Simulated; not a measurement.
# The complex V_Al-V_N in AlN (F-43m) at charge 0, part 2 of 2

One charge state (0) of a complex in AlN (F-43m), run in a cell of 54 host atoms with 1 Al and 1 N taken out.

Plane-wave PAW DFT, r2SCAN; relaxation and single points of a defect supercell.

So far: Set-up; Relaxing the atoms, r2SCAN.

## (3) Single point

Level of this step: plane-wave PAW DFT, r2SCAN; single point of a neutral defect supercell on the structure relaxed with r2SCAN; PAW set soft_1.

The relaxed structure is kept and the sampling changed to a 2×2×2 shifted mesh. This run also reports how far each state near the gap is spread, and the spin density at the nuclei.

The sampling is now a 2×2×2 shifted mesh.

The input, q0_M2.point/input.yaml:

```yaml
crystal:
  checkpoint: "../q0_M2.relax.run"
  host: checkpoint
basis:
  ecutwfc: 500
  xc_grid: 2
hamiltonian:
  xc: r2scan
  pseudopotentials: { kind: paw, paw: { folder: soft_1 } }
kpoints:
  mp_grid: { grid: [2, 2, 2], shift: [0.5, 0.5, 0.5] }
magnetization:
  spin_polarized: true
  initial_magnetization: 2
  spin_locking: { lock_magnetization: hard }
scf:
  occupations: { method: fermi_dirac, width: 0.01 }
  max_iter: 80
output:
  forces: true
  eigenvalues: true
  charged_corrections:
    epsilon: 4.64
    static_epsilon: 8.51
    defect_position: [0.375, 0.541667, 0.708333]
  eigenstates: { localisation: true }
  populations: true
  efg: {}
  band_densities: [{ bands: [v1, v1] }, { bands: [c1, c1] }]
  write_density: true
  write_potential: true
  volumetric_format: npy
  elf: true
checkpoint:
  read: "../q0_M2.relax.run"
  write: "../q0_M2.point.run"
  compress: false
  write_wavefunctions: false
  write_every: 100000
```

On the command line:

```bash
$ dft run input.yaml --threads 4 --pin off --max-ram 7536MiB --backend cpu --events-out ev --progress --plain --runs-dir out
```

Numbers of over 12 decimals in the logs are rounded to 6 here.

Output:

```text
[...]
crystal.checkpoint: the structure is that of <dir>, a `relax` run, at its step 5: its result, under r2scan at a charge of 0 e; 52 atoms read, 0 with a starting moment; crystal.structure_sha256 for this input is
[...]
Crystal: 52 atoms, lattice volume = 563.102 Å³
Basis set: ecut = 500 eV, 14331 PW (Γ), exchange–correlation on 144×144×144 points (8 copies of the dense FFT grid, shifted against one another)
Bands: 157, of which v1, the nominal top of the filled ones, is band 104 counted from 1 (103 counted from 0)
Symmetry: 1 space group operations
[...]
k-points: 4 of 8 (time reversal used)
[...]
Stability of the state it starts from, as read at its close in the collinear treatment: not read, because the mixer in use, unlike msr1, does not test its closes by its own steps (another_mixer); its run was given moments
Starting moments: Σ|m| = 2 μB on 52 of 52 sites; this step starts from the density that it was given
[...]
SCF iter  14: F=-24131.247204 eV  HF=-24131.247204 eV  |F-HF|=2.81e-9  |Δ(HF+E_count)|=   9.52e-9  Δρ=1.18e-6 (↑9.35e-7 ↓1.18e-6)  dr2=2.42e-8  dr2_τ=1.95e-10  dr2_m=6.04e-10  M=2.000 μB ∫|m|=2.250 μB  ethr=2.94e-11  ⟨swp⟩=7.0  Hψ=5623  notcnv=0
SCF 1 converged in 14 iterations: F = -24131.247204 eV  dr2 = 2.42e-8
[...]
this state was not tested for a lower state beside it, because the mixer in use, unlike msr1, does not test its closes by its own steps (another_mixer; see scf.mixing.algorithm and scf.lower_state_search)
SCF converged after 14 iterations
Magnetization: 2.0000 μB (105.0000 up, 103.0000 down)
Absolute magnetization: 2.2542 μB (∫|ρ↑−ρ↓|, with the PAW one-centre terms)
[...]
Per-site moments (μB) at R_I (Å): [(8.013537106942878e-6, 0.779916), (-0.000535671, 0.779202), (4.491864723810502e-6, 0.779309), [... 49 left out ...]
Free energy (F): -24131.247204 eV
[...]
Internal energy: -24131.247188 eV  (E = F + TS)
E sigma→0 (E₀):  -24131.247196 eV
Entropy (-TS):   -0.000016 eV (-0.000 meV/atom)
Fermi energy:    7.722661 (↑ 8.825653, ↓ 7.722661) eV
[...]
--- Forces (eV/Å), atoms counted from 1 ---
  atom   1  Al    -0.00881913     0.06001395     0.02925604
  atom   2  N     -0.02425238    -0.04983957    -0.01245525
  [... 5 atoms left out ...]
  atom   8  N     -0.10157849     0.04494373     0.02955256
  [... 3 atoms left out ...]
  atom  12  N     -0.04050950     0.04830522     0.02256476
  atom  13  Al     0.09993926    -0.22507479     0.03731177
  [... 4 atoms left out ...]
  atom  18  N     -0.09365220     0.02160934     0.03578327
  [... 6 atoms left out ...]
  atom  25  Al     0.19594676     0.18939007    -0.18503920
  atom  26  N     -0.10943325    -0.09283269    -0.03615374
  [... 2 atoms left out ...]
  atom  29  Al    -0.17794936    -0.15527462    -0.17823148
  [... 3 atoms left out ...]
  atom  33  N      0.03705033     0.02009738    -0.09653244
  atom  34  N     -0.10657580    -0.12850407    -0.10770009
  [... 10 atoms left out ...]
  atom  45  Al    -0.18363587     0.18755980     0.19747217
  [... 7 atoms left out ...]
  max |Σ_I F_I| component: 1.42e-2 eV/Å
--- PAW observables at the nuclei: V_zz in 10²¹ V/m², potentials from the cell's mean, atoms counted from 1 ---
  [... 14 lines on atoms farther from the defect left out ...]
  atom   8  N  V_zz =    +1.204849   η = 0.3182   by run symmetry: allowed
            electrostatic potential = -515.816229 V   contact ρ = 1411.176740 e/Å³   contact ρ_s (e/Å³): all electrons +0.001269, valence +0.008805
  [... 6 lines on atoms farther from the defect left out ...]
  atom  12  N  V_zz =    +1.198080   η = 0.2601   by run symmetry: allowed
[...]
atom  13  Al V_zz =    -1.124581   η = 0.4947   by run symmetry: allowed
[...]
atom  18  N  V_zz =    +5.485756   η = 0.0112   by run symmetry: allowed
[...]
atom  25  Al V_zz =    +2.999147   η = 0.2059   by run symmetry: allowed
[...]
atom  26  N  V_zz =    +1.203653   η = 0.2865   by run symmetry: allowed
[...]
atom  29  Al V_zz =    +3.053042   η = 0.1444   by run symmetry: allowed
[...]
atom  33  N  V_zz =    +5.565952   η = 0.0105   by run symmetry: allowed
[...]
atom  34  N  V_zz =    +6.905692   η = 0.0199   by run symmetry: allowed
[...]
atom  45  Al V_zz =    +3.004688   η = 0.2080   by run symmetry: allowed
[...]
--- Band table (eV; the first three rows and the last of 8) ---
[...]
[... further k-points left out ...]
--- Löwdin populations: 52 sites ---
  site symbol       q [e]    m [muB]
     0     Al      1.8826     0.0002
     1      N      6.0471    -0.0007
  [... 5 atoms left out ...]
     7      N      6.0376     0.0062
  [... 3 atoms left out ...]
    11      N      6.0387     0.0035
    12     Al      1.8920    -0.0165
  [... 4 atoms left out ...]
    17      N      5.8846     0.5316
  [... 6 atoms left out ...]
    24     Al      2.1040     0.0408
    25      N      6.0389     0.0045
  [... 2 atoms left out ...]
    28     Al      2.1004     0.0394
  [... 3 atoms left out ...]
    32      N      5.8818     0.5379
    33      N      5.8388     0.6388
  [... 10 atoms left out ...]
    44     Al      2.1037     0.0410
  [... 7 atoms left out ...]
  spilling = 0.008119 (of n_electrons = 208.000000)
--- Band densities, each state counted as filled ---
  window                                       electrons  max residual (eV)  cut levels
  bands: [v1, v1]                    1.000000 + 1.000000             2.6e-4           0
  bands: [c1, c1]                    1.000000 + 1.000000             2.8e-4           0
```

Elapsed: 2.1 min, on 4 threads of Arm Neoverse V1, shared host; peak memory 2.8 GiB; 8.1 min of CPU time.

Under r2SCAN at a 2×2×2 shifted mesh the largest force component on this structure is 0.23 eV/Å, so it isn't at rest in these settings.

From eigenstates.tsv, first k-point; energies on the run's zero. The participation number counts the atoms that a state is spread over, of 52; bands count from 0.

| spin | band | energy (eV) | occupation | participation | largest share on | share |
| --- | --- | --- | --- | --- | --- | --- |
| down | 97 | 5.941 | 1.00 | 25.1 | N34 | 0.09 |
| down | 98 | 5.988 | 1.00 | 23.7 | N48 | 0.08 |
| down | 99 | 6.086 | 1.00 | 32.2 | N42 | 0.05 |
| down | 100 | 6.108 | 1.00 | 24.4 | N34 | 0.09 |
| down | 101 | 6.576 | 1.00 | 6.9 | N18 | 0.23 |
| down | 102 | 7.080 | 1.00 | 10.4 | Al25 | 0.17 |
| down | 103 | 8.002 | 0.00 | 3.4 | N34 | 0.52 |
| down | 104 | 8.087 | 0.00 | 3.7 | N33 | 0.37 |
| down | 105 | 10.883 | 0.00 | 16.6 | Al25 | 0.13 |
| down | 106 | 11.223 | 0.00 | 17.5 | Al29 | 0.14 |
| down | 107 | 11.465 | 0.00 | 47.6 | Al9 | 0.03 |
| up | 99 | 5.867 | 1.00 | 28.0 | N34 | 0.06 |
| up | 100 | 6.023 | 1.00 | 28.4 | N36 | 0.06 |
| up | 101 | 6.047 | 1.00 | 30.1 | N42 | 0.06 |
| up | 102 | 6.169 | 1.00 | 8.5 | N34 | 0.26 |
| up | 103 | 6.537 | 1.00 | 5.0 | N18 | 0.30 |
| up | 104 | 6.890 | 1.00 | 9.5 | Al25 | 0.18 |
| up | 105 | 10.767 | 0.00 | 14.5 | Al29 | 0.15 |
| up | 106 | 11.121 | 0.00 | 14.0 | Al29 | 0.15 |
| up | 107 | 11.419 | 0.00 | 47.6 | Al9 | 0.03 |
| up | 108 | 11.609 | 0.00 | 44.2 | Al29 | 0.05 |
| up | 109 | 11.638 | 0.00 | 41.9 | Al45 | 0.05 |

Under r2SCAN at the first k-point of a 2×2×2 shifted mesh, the highest filled state is spin down, spread over 10 of 52 atoms, and the lowest empty one, 0.92 eV above it, is spin down, spread over 3 of 52 atoms.

Valence electrons by atom (Löwdin), nearest atoms first, with the excess over far atoms of the same element, which can also hold differences between inequivalent host sites (the log counts sites from 0):

```csv
atom,distance from the centre (Å),electrons,excess
Al25,2.36,2.104,0.219
Al29,2.36,2.100,0.215
Al45,2.37,2.104,0.219
N18,2.56,5.885,-0.161
N33,2.57,5.882,-0.164
N34,2.61,5.839,-0.207
N8,3.21,6.038,-0.008
N12,3.21,6.039,-0.007
```

The largest moments in the atoms' spheres: N34 0.43, N33 0.36, N18 0.36, N31 0.05, N52 0.05, N48 0.05 μB.

Isotropic hyperfine couplings from the contact spin densities (Fermi contact term with core polarisation, no dipolar part), the largest:

```
atom  isotope  distance from the centre (Å)  contact spin density (e/Å³)  A (MHz)
 N34      14N                          2.61                        0.654     15.7
 N33      14N                          2.57                        0.595     14.3
 N18      14N                          2.56                        0.592     14.2
Al23     27Al                          3.92                       -0.142    -12.2
Al51     27Al                          3.24                       -0.139    -12.0
Al30     27Al                          3.23                       -0.139    -12.0
Al21     27Al                          3.91                       -0.127    -11.0
Al29     27Al                          2.36                        0.127     11.0
 Al5     27Al                          3.90                       -0.126    -10.9
Al49     27Al                          3.23                       -0.123    -10.6
```

Spin density in the bc plane at fractional x = 0.375, through the centre, with atoms of Al and N within 0.45 Å of it.

Values in e/Å³, 13 rows by 16 columns, each cell a mean:
```
0.00 0.00 0.00 0.00 0.00 0.00 0.00 0.00 0.00 0.00 0.00 0.00 0.00 0.00 0.00 0.00
0.00 0.00 0.00 0.00 0.00 0.02 0.02 0.01 0.00 0.00 0.00 0.00 0.03 0.02 0.00 0.00
0.01 0.01 0.01 0.00 0.00 0.02 0.02 0.01 0.00 0.00 0.03 0.16 0.17 0.06 0.01 0.00
0.01 0.02 0.01 0.01 0.00 0.01 0.02 0.01 0.00 0.00 0.01 0.09 0.28 0.06 0.00 0.00
0.00 0.00 0.00 0.00 0.00 0.00 0.01 0.01 0.00 0.00 0.00 0.00 0.02 0.03 0.00 0.00
0.00 0.00 0.00 0.00 0.00 0.00 0.00 0.00 0.00 0.00 0.01 0.02 0.01 0.00 0.00 0.00
0.00 0.00 0.00 0.00 0.00 0.00 0.00 0.00 0.00 0.00 0.02 0.15 0.17 0.03 0.00 0.00
0.00 0.00 0.00 0.00 0.00 0.00 0.00 0.00 0.00 0.00 0.00 0.07 0.22 0.05 0.00 0.00
0.00 0.00 0.00 0.00 0.00 0.00 0.00 0.00 0.00 0.00 0.00 0.00 0.05 0.05 0.00 0.00
0.00 0.00 0.00 0.00 0.00 0.00 0.00 0.00 0.00 0.00 0.00 0.00 0.01 0.02 0.01 0.00
0.01 0.01 0.00 0.00 0.00 0.00 0.00 0.00 0.00 0.00 0.00 0.02 0.02 0.00 0.00 0.00
0.01 0.01 0.01 0.00 0.00 0.00 0.00 0.00 0.00 0.00 0.00 0.02 0.03 0.01 0.00 0.00
0.00 0.00 0.02 0.01 0.00 0.00 0.00 0.00 0.00 0.00 0.00 0.01 0.03 0.01 0.00 0.00
```
Columns run along b (9.3 Å), rows up along c (9.3 Å). Atoms in or near the plane, at fractional coordinates: Al at (0.00, 0.00), N at (0.08, 0.08), Al at (0.00, 0.33), N at (0.08, 0.42), Al at (0.00, 0.66), N at (0.08, 0.75), Al at (0.33, 0.00), N at (0.42, 0.08), Al at (0.33, 0.33), N at (0.42, 0.42), Al at (0.33, 0.67), Al at (0.66, 0.00), N at (0.75, 0.08), Al at (0.67, 0.33) and more.

ELF in the bc plane at fractional x = 0.375, through the centre, with atoms of Al and N within 0.45 Å of it. It is the smooth field of the valence electrons, not physical close to the nuclei.

Ten even steps from '_' (0.01) to '@' (0.96), each cell a mean:
```
__..==******==______--********::______::++****++..__
::::....::::--::::....------::....------::..........
%%%%**--..__::++##%%##==::..__..--##%%%%**--____::++
%%@@%%##==..::**%%@@@@%%++..____==##@@@@%%##--..::**
%%%%##%%##++--++%%@@@@@@%%--____::**%%%%##%%##--..++
%%%%++**%%%%==--##@@@@@@@@**..__..==####**%%%%**::==
**%%%%##%%%%**..--%%@@@@%%**::____..==**##%%@@%%--..
..**%%%%%%%%**____::**%%##++..______..==**##%%%%--__
__..==******--______..====::____________::==++==..__
::::::::::::....::------::..______....______........
%%%%**==..____--**%%%%##==..____::====--::______::++
%%%%%%##++....==##%%%%%%##==....==**####**==..__::**
%%%%##%%##==..--##%%####%%##--..==##%%##%%##++::::**
%%%%++**%%%%--::**%%##++##%%##::--##%%####%%%%++..++
**%%%%##%%%%++..--##%%##%%@@%%--__++%%%%##%%@@##::..
..**%%%%%%%%**____--##%%%%%%%%--__..++%%%%%%%%%%::__
__..==******==______::++****++::______==**####**::__
::::::::::::....::::::..::::......::::::::----::....
##%%**--..____--**%%%%++::____..==##%%##==..____..==
%%%%%%##==....==##%%%%%%**--__..++%%%%%%%%++::__::++
%%%%##%%##==..--##%%####%%**--..++%%%%####%%++::::**
%%%%++**%%##--::**%%##++##%%**::--##%%**++%%%%++..++
##%%%%##%%%%++..--%%%%####@@%%--__++%%%%##%%@@##....
..**%%%%%%%%**____--%%%%%%%%%%--____==%%%%%%%%##..__
```
Columns run along b (9.3 Å), rows up along c (9.3 Å). Atoms in or near the plane, at fractional coordinates: Al at (0.00, 0.00), N at (0.08, 0.08), Al at (0.00, 0.33), N at (0.08, 0.42), Al at (0.00, 0.66), N at (0.08, 0.75), Al at (0.33, 0.00), N at (0.42, 0.08), Al at (0.33, 0.33), N at (0.42, 0.42), Al at (0.33, 0.67), Al at (0.66, 0.00), N at (0.75, 0.08), Al at (0.67, 0.33) and more.

Electrostatic potential energy in the bc plane at fractional x = 0.375, through the centre, with atoms of Al and N within 0.45 Å of it. With pseudopotentials it is smooth inside the atoms' cores, unlike the true potential.

Values in eV, 13 rows by 16 columns, each cell a mean:
```
  0  -3   8   6  -3   2  -6   5   8  -1   0  -4   2   9   3  -2
 -1   1   8   9   6   0  -1   6  10   9   4  -2   2   9  10   5
 -3 -22  -4   6   5   8  10  11  12  12  12  -2 -22  -3   7   7
 -3 -14 -14  -2  -5  -3   4  11  13  13  13  11  -5  -6  -3  -4
  2  -2   7   4  -3   6  -5   6  12  13  13  13  13  10   0   1
 -4  -2   7   9   4  -3  -4   5  10  12  13  13  13  12   9   1
 -1 -13   4   9   8   4 -13  -3   9   9  11   6   4  10   9   8
 -3 -23 -17   1  -4  -1 -16 -24  -1  -3  -1  -6 -25  -6  -1  -3
  0  -1   2   1  -2   4  -3   2   4  -4   5  -3  -4  -2  -3   3
 -3  -4   8   8  -1  -3  -6   5   9   3  -3  -5   2   9   7  -2
  1  -2   8   9   9   4  -4   5   9   9   7  -3   1   9  10   8
 -3 -26 -11   4   1   1 -22 -20   3   1   2 -13 -26  -2   2   1
 -2  -6  -7  -2  -3  -1  -5  -9   0  -5   1  -4  -7  -2  -5   1
```
Columns run along b (9.3 Å; values clipped at the 3rd and 97th percentile), rows up along c (9.3 Å). Atoms in or near the plane, at fractional coordinates: Al at (0.00, 0.00), N at (0.08, 0.08), Al at (0.00, 0.33), N at (0.08, 0.42), Al at (0.00, 0.66), N at (0.08, 0.75), Al at (0.33, 0.00), N at (0.42, 0.08), Al at (0.33, 0.33), N at (0.42, 0.42), Al at (0.33, 0.67), Al at (0.66, 0.00), N at (0.75, 0.08), Al at (0.67, 0.33) and more.

From the caveats of place-levels on the r2SCAN run of this state at a 2×2×2 shifted mesh, each cut to its opening words:

- charge 0 (2 μB): the far atoms show a dipole or second moment of the defect's charge, for which the correction takes or leaves out 0.213 eV: further moments aren't read, and [...]
- charge 0 (2 μB): flagged: stability check not made

## (4) Summary of results

- charge: 0
- total moment: 2.00 μB, locked in the input
- energy gained in the first finished relaxation of this state as set up: 1.90 eV, from the randomly displaced start
- largest displacement from the ideal sites: 0.24 Å
- atoms nearest to the centre: Al 2.36, Al 2.36, Al 2.37, N 2.56, N 2.57, N 2.61 Å
- highest filled state at the first k-point: spin down, spread over 10 of 52 atoms
- lowest empty state at the first k-point: 0.92 eV above it, spin down, spread over 3 of 52 atoms
- largest moment in an atom's sphere: 0.43 μB on N34

What this shows: At charge 0 the cell relaxes by 1.90 eV from its start (a figure that depends in part on that start) in its first finished relaxation; after the last one (r2SCAN) atoms stand up to 0.24 Å from the ideal sites; at the first k-point the highest filled state is spread over 10 of 52 atoms and the lowest empty one lies 0.92 eV above it. place-levels (r2SCAN) holds charge 0 at 0 μB (lowest) and 2 μB (0.00 eV over the lowest), and puts (+1/0) at 1.40 eV and (0/−1) at 1.87 eV above the valence top, with a gap of 3.92 eV. The energy fell by 1.897 eV from the randomly displaced start; against the sites as typed, N34 ends farthest off, by 0.24 Å, once the mean shift is taken out. What this leaves open: r2SCAN makes the gap too small and tends to spread out bound carriers; force components of up to 0.23 eV/Å remain in a run at the final settings.

[Logs are printed without paths, hosts, clocks, repeated set-up lines and the standing remarks that a program may print on its own settings, such as how far it seeks lower states.]

[Hosts, paths, dates, database ids (printed as entryN), source tags and the programs' standing remarks are cut or masked in the printed files.]

[A defect's name tells the site on which it was built; relaxed atoms can leave that site.]

[For some hosts the program warned that the k-mesh of the response run may be too coarse for force constants and the static dielectric constant; such warnings are not shown here.]
